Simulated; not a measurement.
# V_Rb (+1) in a 36-atom cell of Rb2Ni3S4 (Fmmm), part 2 of 4

One charge state (+1) of a vacancy in Rb2Ni3S4 (Fmmm), run in a cell of 36 host atoms with 1 Rb taken out.

Plane-wave PAW DFT, PBEsol; relaxation and single points of a defect supercell at fixed charge in a uniform background.

So far: Starting point; Geometry, PBEsol.

**3. Relaxation**

Level of this step: plane-wave PAW DFT, PBEsol; relaxation of all atoms of a defect supercell at fixed charge in a uniform background.

Random displacements of about 0.05 Å break the site symmetry at the start, so that the relaxation can reach a distorted minimum if there is one. Forces are taken at the zone centre alone. The cell holds 1 electron fewer than the neutral one, with a uniform background that keeps it neutral on the whole. The moment is locked at 2 μB to get this spin state; other moments, where tried, are runs of their own.

Run again with a Fermi–Dirac width of 0.01 eV in place of fixed occupations.

File qp1_M2.relax_smeared/input.yaml:

```yaml
crystal:
  lattice:
    - [2.90478861, 4.92638662, 0.0]
    - [2.90478861, -4.92638662, 0.0]
    - [-2.90478861, 0.0, -6.80468821]
  atoms:
    - { symbol: Rb, position: [0.34094938, 0.34094938, 0.68189876] }
    - { symbol: Rb, position: [0.65905062, 0.65905062, 0.31810124] }
    - { symbol: Ni, position: [0.0, 0.0, 0.0] }
    - { symbol: Ni, position: [0.5, 0.0, 0.0] }
    - { symbol: Ni, position: [0.0, 0.5, 0.0] }
    - { symbol: S, position: [0.27206653, 0.93666548, 0.20873202] }
    - { symbol: S, position: [0.06333452, 0.72793347, 0.79126798] }
    - { symbol: S, position: [0.93666548, 0.27206653, 0.20873202] }
    - { symbol: S, position: [0.72793347, 0.06333452, 0.79126798] }
  supercell: [2, 2, 1]
  defects: [{ vacancy: 1 }]
total_charge: 1
basis:
  ecutwfc: 420
  xc_grid: 2
hamiltonian:
  xc: pbesol
kpoints:
  mp_grid: { grid: [1, 1, 1] }
magnetization:
  spin_polarized: true
  initial_magnetization: 2
  spin_locking: { lock_magnetization: hard }
scf:
  occupations: { method: fermi_dirac, width: 0.01 }
  max_iter: 100
output:
  forces: true
  charged_corrections: { epsilon: [8.51, 8.48, 4.74], static_epsilon: [11.03, 10.99, 8.53] }
relax:
  f_tol: 0.01
  max_steps: 80
  random_displacement: { amplitude: 0.05, seed: 1153 }
checkpoint:
  write: "../qp1_M2.relax_smeared.run"
  compress: false
  write_wavefunctions: true
  write_every: 100000
```

Launch:

```sh
> dft run input.yaml --threads 4 --pin off --max-ram 6594MiB --backend cpu --events-out ev --progress --plain --runs-dir out
```

Numbers of over 12 decimals in the logs are rounded to 6 here.

Output:

```text
[...]
Crystal: 35 atoms, lattice volume = 779.007 Å³
Basis set: ecut = 420 eV, 15247 PW (Γ), exchange–correlation on 160×160×100 points (8 copies of the dense FFT grid, shifted against one another)
Bands: 226, of which v1, the nominal top of the filled ones, is band 187 counted from 1 (186 counted from 0)
Symmetry: 1 space group operations
k-points: 1
[...]
Starting moments: Σ|m| = 2 μB on 35 of 35 sites
[...]
SCF iter   1: F=—  HF=-106339.740490 eV  |F-HF|=—  |Δ(HF+E_count)|=         —  Δρ=4.15e-2 (↑4.15e-2 ↓3.60e-2)  dr2=4.47e1  dr2_m=2.64e-1  M=2.000 μB ∫|m|=2.030 μB  β_m=0.30  ethr=3.10e-3  ⟨swp⟩=6.0  Hψ=1718  notcnv=0  defer=24
[...]
spin=Collinear: Kerker preconditioning applied to the charge; magnetization (m = ρ↑ − ρ↓) channel mixes plain (no charge-response kernel on spin).
SCF iter   2: F=—  HF=-106354.744484 eV  |F-HF|=—  |Δ(HF+E_count)|=    1.50e1  Δρ=2.33e-2 (↑2.33e-2 ↓2.02e-2)  dr2=1.89e1  dr2_m=1.41e-1  M=2.000 μB ∫|m|=2.029 μB  β_m=0.44  ethr=3.10e-3  ⟨swp⟩=2.0  Hψ=710  notcnv=0  defer=56
[...]
SCF iter  33: F=-106368.145585 eV  HF=-106368.145585 eV  |F-HF|=2.51e-8  |Δ(HF+E_count)|=   7.00e-9  Δρ=1.45e-6 (↑5.31e-7 ↓1.45e-6)  dr2=3.37e-8  dr2_m=3.21e-9  M=2.000 μB ∫|m|=2.191 μB  ethr=7.29e-11  ⟨swp⟩=2.0  Hψ=835  notcnv=0
SCF 1 converged in 33 iterations: F = -106368.145585 eV  dr2 = 3.37e-8
[...]
relax step   1: F+E_penalty+E_count = -106368.14558543 eV  Δ(F+E_penalty+E_count) = +0.000e0 eV  max|allowed force component| = 1.057e0 eV/Å  Δτ_max = 0.0000 Å  (33 SCF iters, dr2 threshold 2.50e-6 eV, accepted)
[... the SCF cycles and remarks between the steps are left out from here to the last step ...]
relax step   2: F+E_penalty+E_count = -106368.47192643 eV  Δ(F+E_penalty+E_count) = -3.263e-1 eV  max|allowed force component| = 6.551e-1 eV/Å  Δτ_max = 0.1178 Å  (19 SCF iters, dr2 threshold 6.98e-5 eV, accepted)
relax step   3: F+E_penalty+E_count = -106368.61117643 eV  Δ(F+E_penalty+E_count) = -1.393e-1 eV  max|allowed force component| = 4.429e-1 eV/Å  Δτ_max = 0.1612 Å  (14 SCF iters, dr2 threshold 2.68e-5 eV, accepted)
relax step   4: F+E_penalty+E_count = -106368.70626969 eV  Δ(F+E_penalty+E_count) = -9.509e-2 eV  max|allowed force component| = 1.286e-1 eV/Å  Δτ_max = 0.0851 Å  (9 SCF iters, dr2 threshold 7.54e-5 eV, accepted)
relax step   5: F+E_penalty+E_count = -106368.65192120 eV  Δ(F+E_penalty+E_count) = +5.435e-2 eV  max|allowed force component| = 3.949e-1 eV/Å  Δτ_max = 0.2000 Å  (14 SCF iters, dr2 threshold 1.40e-6 eV, rejected (line search))
relax step   6: F+E_penalty+E_count = -106368.72232817 eV  Δ(F+E_penalty+E_count) = -1.606e-2 eV  max|allowed force component| = 4.028e-2 eV/Å  Δτ_max = 0.0399 Å  (16 SCF iters, accepted)
relax step   7: F+E_penalty+E_count = -106368.71194913 eV  Δ(F+E_penalty+E_count) = +1.038e-2 eV  max|allowed force component| = 1.897e-1 eV/Å  Δτ_max = 0.0759 Å  (15 SCF iters, dr2 threshold 1.37e-7 eV, rejected (line search))
relax step   8: F+E_penalty+E_count = -106368.72583828 eV  Δ(F+E_penalty+E_count) = -3.510e-3 eV  max|allowed force component| = 2.223e-2 eV/Å  Δτ_max = 0.0217 Å  (15 SCF iters, accepted)
relax step   9: F+E_penalty+E_count = -106368.71804622 eV  Δ(F+E_penalty+E_count) = +7.792e-3 eV  max|allowed force component| = 1.065e-1 eV/Å  Δτ_max = 0.0500 Å  (15 SCF iters, rejected (line search))
relax step  10: F+E_penalty+E_count = -106368.72658703 eV  Δ(F+E_penalty+E_count) = -7.487e-4 eV  max|allowed force component| = 6.763e-3 eV/Å  Δτ_max = 0.0141 Å  (16 SCF iters, accepted)
SCF iter   1: F=—  HF=-106368.725672 eV  |F-HF|=—  |Δ(HF+E_count)|=         —  Δρ=3.19e-4 (↑3.17e-4 ↓3.19e-4)  dr2=6.60e-4  dr2_m=3.90e-5  M=2.000 μB ∫|m|=2.219 μB  β_m=0.65  ethr=3.00e-6  ⟨swp⟩=5.5  Hψ=1135  notcnv=0  defer=66
[...]
SCF iter  11: F=-106368.726635 eV  HF=-106368.726635 eV  |F-HF|=1.41e-9  |Δ(HF+E_count)|=   1.56e-9  Δρ=3.94e-7 (↑9.96e-8 ↓3.94e-7)  dr2=1.96e-9  dr2_m=2.41e-10  M=2.000 μB ∫|m|=2.219 μB  ethr=3.86e-12  ⟨swp⟩=1.0  Hψ=1014  notcnv=0
SCF 11 converged in 11 iterations: F = -106368.726635 eV  dr2 = 1.96e-9
relax step  11: F+E_penalty+E_count = -106368.72663535 eV  Δ(F+E_penalty+E_count) = -4.832e-5 eV  max|allowed force component| = 5.312e-3 eV/Å  Δτ_max = 0.0047 Å  (11 SCF iters, accepted)
NSCF: frozen V_eff on 1 k-points
the band table was solved once a step of the walk had ended and its energy, with any forces and stress, was formed, with the checks that follow a solve (1801 applications of the Hamiltonian). They found nothing against the state; [...]
SCF converged after 11 iterations
Stability checked in part: among states of this total moment the steps that led to this state did not find it unstable. No probe was made; neither looks for a lower state of another moment (fixed_total_moment; see scf.lower_state_search)
Magnetization: 2.0000 μB (188.0000 up, 186.0000 down)
Absolute magnetization: 2.2167 μB (∫|ρ↑−ρ↓|, with the PAW one-centre terms)
[...]
Per-site moments (μB) at R_I (Å): [(0.000774526, 1.362821), (0.198961, 0.895411), (0.087934, 0.897940), [... 32 left out ...]
Free energy (F): -106368.726635 eV
[...]
Internal energy: -106368.725980 eV  (E = F + TS)
E sigma→0 (E₀):  -106368.726308 eV
Entropy (-TS):   -0.000655 eV (-0.019 meV/atom)
Fermi energy:    6.859476 (↑ 7.335529, ↓ 6.859440) eV
[...]
--- Forces (eV/Å), atoms counted from 1 ---
  atom   1  Rb     0.00095202    -0.00036351    -0.00005693
  atom   2  Ni     0.00198394    -0.00045833    -0.00151896
  atom   3  Ni     0.00521662    -0.00090848    -0.00083644
  atom   4  Ni     0.00121587     0.00172508     0.00109012
  atom   5  S     -0.00170210     0.00132620    -0.00192958
  atom   6  S     -0.00185541     0.00146981     0.00008488
  atom   7  S     -0.00009371     0.00063712    -0.00101608
  atom   8  S      0.00074561     0.00102247     0.00286449
  atom   9  Rb     0.00085323    -0.00084041     0.00023958
  atom  10  Rb     0.00068148    -0.00084198    -0.00029983
  atom  11  Ni     0.00212618    -0.00068628     0.00084958
  atom  12  Ni    -0.00160492    -0.00531175     0.00220989
  atom  13  Ni    -0.00171235     0.00099916     0.00045320
  atom  14  S     -0.00078480     0.00125391     0.00229832
  atom  15  S     -0.00150849     0.00025037    -0.00136314
  atom  16  S     -0.00034278     0.00247221     0.00048451
  atom  17  S     -0.00133985     0.00204221    -0.00091728
  atom  18  Rb    -0.00003824    -0.00081607    -0.00049873
  atom  19  Rb     0.00023005    -0.00026910     0.00046566
  atom  20  Ni    -0.00204498    -0.00105106    -0.00248048
  atom  21  Ni    -0.00326144     0.00150864     0.00068035
  atom  22  Ni    -0.00110068    -0.00337429     0.00011108
  atom  23  S      0.00059699     0.00147344    -0.00039955
  atom  24  S     -0.00031459     0.00146261     0.00032717
  atom  25  S     -0.00030453    -0.00172705    -0.00067695
  atom  26  S      0.00050915    -0.00135657    -0.00018377
  atom  27  Rb    -0.00005788     0.00057434     0.00043573
  atom  28  Rb    -0.00000312     0.00010438    -0.00020487
  atom  29  Ni     0.00004409    -0.00056844    -0.00049196
  atom  30  Ni     0.00017272     0.00258307     0.00029033
  atom  31  Ni     0.00191640     0.00034312    -0.00022248
  atom  32  S      0.00190415    -0.00061157     0.00132059
  atom  33  S      0.00124687    -0.00092728    -0.00021024
  atom  34  S     -0.00084993    -0.00146346    -0.00030141
  atom  35  S     -0.00147490     0.00032550    -0.00060465
  max |Σ_I F_I| component: 7.86e-6 eV/Å
[...]
--- Band table (eV) ---
[...]
--- Relaxed structure (11 steps of the walk, 8 accepted, 0 SCFs on fresh bases) ---
  F+E_penalty+E_count = -106368.72663535 eV   max|allowed force component| = 5.312e-3 eV/Å
  atoms:
    - { symbol: Rb, position: [0.181735, 0.183062, 0.663033] }
    - { symbol: Ni, position: [-0.013133, -0.011614, -0.002207] }
    - { symbol: Ni, position: [0.247815, -0.000260, -0.000453] }
    - { symbol: Ni, position: [-0.004357, 0.251481, -0.000105] }
    - { symbol: S, position: [0.135679, 0.469119, 0.211289] }
    - { symbol: S, position: [0.033016, 0.366507, 0.792509] }
    - { symbol: S, position: [0.465336, 0.134499, 0.210535] }
    - { symbol: S, position: [0.362694, 0.031706, 0.791625] }
    - { symbol: Rb, position: [0.170937, 0.670321, 0.682904] }
    - { symbol: Rb, position: [0.328459, 0.830817, 0.319355] }
    - { symbol: Ni, position: [-0.003963, 0.496964, 0.001608] }
    - { symbol: Ni, position: [0.251058, 0.502578, 0.004888] }
    - { symbol: Ni, position: [-0.009977, 0.752425, -0.001663] }
    - { symbol: S, position: [0.133847, 0.969423, 0.206654] }
    - { symbol: S, position: [0.029621, 0.864962, 0.788732] }
    - { symbol: S, position: [0.468794, 0.637752, 0.211569] }
    - { symbol: S, position: [0.365131, 0.534001, 0.797247] }
    - { symbol: Rb, position: [0.668563, 0.171571, 0.679453] }
    - { symbol: Rb, position: [0.831504, 0.331347, 0.323001] }
    - { symbol: Ni, position: [0.504111, 0.005879, 0.001263] }
    - { symbol: Ni, position: [0.750425, -0.005441, -0.001412] }
    - { symbol: Ni, position: [0.505059, 0.249518, 0.004566] }
    - { symbol: S, position: [0.635500, 0.467808, 0.210230] }
    - { symbol: S, position: [0.532522, 0.365009, 0.798444] }
    - { symbol: S, position: [0.967986, 0.136206, 0.205478] }
    - { symbol: S, position: [0.864282, 0.032950, 0.790318] }
    - { symbol: Rb, position: [0.639724, 0.640179, 0.644481] }
    - { symbol: Rb, position: [0.833126, 0.834002, 0.330992] }
    - { symbol: Ni, position: [0.511631, 0.512699, 0.005421] }
    - { symbol: Ni, position: [0.749989, 0.506320, 0.003501] }
    - { symbol: Ni, position: [0.509882, 0.751124, 0.003695] }
    - { symbol: S, position: [0.637343, 0.970861, 0.209213] }
    - { symbol: S, position: [0.530945, 0.863799, 0.792317] }
    - { symbol: S, position: [0.969672, 0.639185, 0.208971] }
    - { symbol: S, position: [0.863133, 0.532654, 0.792521] }
```

Elapsed: 3.2 min, on 4 threads of Arm Neoverse V2, shared host; peak memory 1.4 GiB.

Step by step:

| step | energy less that of the first step (eV) | largest force component (eV/Å) |
| --- | --- | --- |
| 1 | 0.0000 | 1.0566 |
| 2 | -0.3263 | 0.6551 |
| 3 | -0.4656 | 0.4429 |
| 4 | -0.5607 | 0.1286 |
| 5 | -0.5063 | 0.3949 |
| 6 | -0.5767 | 0.0403 |
| 7 | -0.5664 | 0.1897 |
| 8 | -0.5803 | 0.0222 |
| 9 | -0.5725 | 0.1065 |
| 10 | -0.5810 | 0.0068 |
| 11 | -0.5810 | 0.0053 |

Relaxation steps 5, 7, 9 were tried and not accepted.

The atoms that moved most (Å, from the sites as typed, ahead of the random displacement, the mean shift of all atoms taken out):

| atom | dx | dy | dz | length |
| --- | --- | --- | --- | --- |
| Rb27 | -0.246 | 0.007 | 0.254 | 0.354 |
| Rb1 | 0.194 | -0.001 | 0.128 | 0.232 |
| Ni2 | -0.137 | -0.003 | 0.015 | 0.138 |
| Ni29 | 0.126 | 0.001 | -0.037 | 0.131 |
| Ni13 | -0.039 | -0.111 | 0.011 | 0.118 |
| Ni31 | 0.054 | 0.098 | -0.026 | 0.115 |
| Rb28 | 0.010 | 0.003 | -0.088 | 0.089 |
| Ni22 | 0.014 | 0.066 | -0.031 | 0.075 |

Final coordinates:

```xyz
35
Lattice="5.8096 9.8528 0.0000 5.8096 -9.8528 0.0000 -2.9048 0.0000 -6.8047" Properties=species:S:1:pos:R:3 pbc="T T T"
Rb    0.1933   -0.0131   -4.5117
Ni   -0.1374   -0.0150    0.0150
Ni    1.4395    2.4442    0.0031
Ni    1.4360   -2.5207    0.0007
S     2.8999   -3.2853   -1.4378
S     0.0190   -3.2858   -5.3928
S     2.8732    3.2597   -1.4326
S    -0.0082    3.2612   -5.3868
Rb    2.9037   -4.9203   -4.6469
Rb    5.8072   -4.9496   -2.1731
Ni    2.8595   -4.9355   -0.0109
Ni    4.3641   -2.4782   -0.0333
Ni    4.3181   -7.5118    0.0113
S     5.8092   -8.2327   -1.4062
S     2.9060   -8.2304   -5.3671
S     5.8140   -1.6647   -1.4397
S     2.9077   -1.6638   -5.4250
Rb    2.9072    4.8968   -4.6235
Rb    5.8174    4.9279   -2.1979
Ni    2.9592    4.9090   -0.0086
Ni    4.3321    7.4474    0.0096
Ni    4.3705    2.5178   -0.0311
S     5.7991    1.6522   -1.4306
S     2.8950    1.6505   -5.4332
S     5.8180    8.1953   -1.3982
S     2.9168    8.1909   -5.3779
Rb    5.5636   -0.0045   -4.3855
Rb    8.7238   -0.0086   -2.2523
Ni    5.9352   -0.0105   -0.0369
Ni    7.2885    2.4008   -0.0238
Ni    7.3152   -2.3769   -0.0251
S     8.7353   -3.2861   -1.4236
S     5.8014   -3.2795   -5.3915
S     8.7398    3.2562   -1.4220
S     5.8068    3.2561   -5.3929
```

The largest force component ends at 0.0053 eV/Å, within the tolerance of 0.01 eV/Å. The energy fell by 0.58 eV, counted from the randomly displaced start.

Neighbours of the ideal centre at the end:

| atom | distance (Å) |
| --- | --- |
| S7 | 3.341 |
| S5 | 3.365 |
| S14 | 3.412 |
| S23 | 3.413 |
| S25 | 3.424 |
| S16 | 3.429 |
| Rb27 | 3.464 |
| Ni12 | 3.580 |
| Ni3 | 3.581 |
| Rb1 | 3.586 |
| Ni22 | 3.611 |
| Ni4 | 3.633 |

[end of part 2 of 4]

[Logs are printed without paths, hosts, clocks, repeated set-up lines and the standing remarks that a program may print on its own settings, such as how far it seeks lower states.]

[Hosts, paths, dates, database ids (printed as entryN), source tags and the programs' standing remarks are cut or masked in the printed files.]

[A defect's name tells the site on which it was built; relaxed atoms can leave that site.]

[For some hosts the program warned that the k-mesh of the response run may be too coarse for force constants and the static dielectric constant; such warnings are not shown here.]
